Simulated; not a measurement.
# Fitting and testing ρ(T) of CaSn (Cmcm)

Wanted: a compact model of ρ(T) for CaSn (Cmcm) and a check of it.

The resistivities were computed with an electronic-structure code (DFT PBEsol, scalar-relativistic, plane waves, PAW; PAW set soft_1) from the linearised Boltzmann equation with harmonic phonons, on q 3×3×3, k 12×12×12, scattering 16×16×16; the fit below is done by hand on them.

### 1. The data

The structure is orthorhombic, space group Cmcm (No. 63). Conventional cell: a = 4.727 Å, b = 11.442 Å, c = 4.340 Å, α = 90.00°, β = 90.00°, γ = 90.00°. Around Ca on site c lie 7 Sn at 3.21 to 3.45 Å. Around Sn on site c lie 2 Sn at 2.91 Å and 7 Ca at 3.21 to 3.45 Å.

This is the relaxed cell of the run, from steps not shown here.

The mean resistivity of the three axes from 50 to 800 K, with one row held back; the colder rows stay outside the fit and test it at the end:

| T (K) | ρ (μΩ cm) |
| --- | --- |
| 50 | 3.987 |
| 80 | 9.514 |
| 100 | 13.28 |
| 150 | 22.08 |
| 200 | 30.10 |
| 273 | 40.96 |
| 300 | 44.80 |
| 400 | 58.46 |
| 500 | 71.51 |
| 600 | ? |
| 800 | 108.9 |

### 2. The fit

Bloch and Grüneisen's form is ρ(T) = A (T/Θ)⁵ J₅(Θ/T), with J₅(z) the integral of x⁵/((eˣ − 1)(1 − e⁻ˣ)) from 0 to z. It goes as T⁵ far below Θ and as A T/(4Θ) far above. For a trial Θ the best A is the geometric mean of ρ/[(T/Θ)⁵ J₅] over the rows, and the scatter of that ratio measures the fit:

```
Θ (K)  A (μΩ cm)  scatter (%)
  104      58.00         12.0
  140      80.83          7.4
  156      91.72          5.5
  174      104.6          4.4
  192      118.2          5.6
  218      139.4          9.9
  260      177.8         18.7
```

The scatter is least at Θ = 174 K, with A = 104.6 μΩ cm (4.4 % r.m.s.).

| T (K) | computed | fit |
| --- | --- | --- |
| 50 | 3.987 | 4.105 |
| 80 | 9.514 | 9.350 |
| 100 | 13.28 | 12.76 |
| 150 | 22.08 | 20.94 |
| 200 | 30.10 | 28.83 |
| 273 | 40.96 | 40.12 |
| 300 | 44.80 | 44.25 |
| 400 | 58.46 | 59.49 |
| 500 | 71.51 | 74.64 |
| 800 | 108.9 | 119.9 |

### 3. Prediction and check

At T = 600 K, Θ/T = 0.290, J₅ = 0.001760 and (T/Θ)⁵ = 487.5, so the fit gives 89.75 μΩ cm. The computed value is 84.16 μΩ cm: the fit is off by +6.64 %. Outside its range, at 20 K, it gives 0.227 against 0.294 μΩ cm computed, 0.77 times that; at that temperature the run's own test moves by 14 % between meshes in the component that moves most. Among the rows used, the largest miss is +10.2 %, at 800 K.

### 4. Reading Θ and A

Θ = 174 K is 1.34 times ħω_log/k_B (130 K) and 0.65 of the highest phonon frequency (266 K). The high-temperature slope of the fit, A/(4Θ), is 0.150 μΩ cm/K. The same slope from the run's transport coupling and plasma energy, 2π k_B λ_tr/(ħ ε₀ ω_p²) with λ_tr = 0.385, 0.387, 0.385 (xx, yy, zz) and ħω_p = 3.18, 2.51, 3.51 (xx, yy, zz) eV, is 0.175 μΩ cm/K in the mean of the axes, +16.6 % from it. For comparison, the computed rows rise by 0.123 μΩ cm/K between the two hottest.

### 5. Summary of results

| Item | Value |
| --- | --- |
| Θ | 174 K |
| A | 104.6 μΩ cm |
| scatter of the fit | 4.4 % |
| held-back row at 600 K, fit against computed | 89.75 against 84.16 μΩ cm |

In words: Two numbers, Θ = 174 K and A = 105 μΩ cm, hold the computed ρ(T) from 50 to 800 K within 4.41 % r.m.s. and predict the held-back row within 6.64 %. At 20 K, outside the rows fitted, it gives 0.77 times the computed value. The misses are not random: the largest is +10.2 %, at 800 K. By the run's own test the resistivity at 300 K moves by 2 % between its two finest scattering meshes, in the component that moves most. The mean hides an anisotropy: at 300 K the components are 39.0, 63.7, 31.7 (xx, yy, zz) μΩ cm. The relaxed volume lies -3.6 % from the database entry, whose temperature is not recorded here; volume shifts the phonons and ρ. The fit describes the calculation: impurities, thermal expansion, changes of phase and anharmonicity are in neither.

Run time: 2.3 min on 1 × NVIDIA GB200 (shared by up to 2 runs) with 16 threads of Arm Neoverse V2, shared host (DFPT phonons and electron-phonon coupling, PBEsol, CaSn, 4 atoms, k-mesh 12×12×12, cutoff 420 eV, q-mesh 3×3×3, dense mesh 16×16×16).

[Logs are printed without paths, hosts, clocks, repeated set-up lines and the standing remarks that a program may print on its own settings, such as how far it seeks lower states.]

[Hosts, paths, dates, database ids (printed as entryN), source tags and the programs' standing remarks are cut or masked in the printed files.]
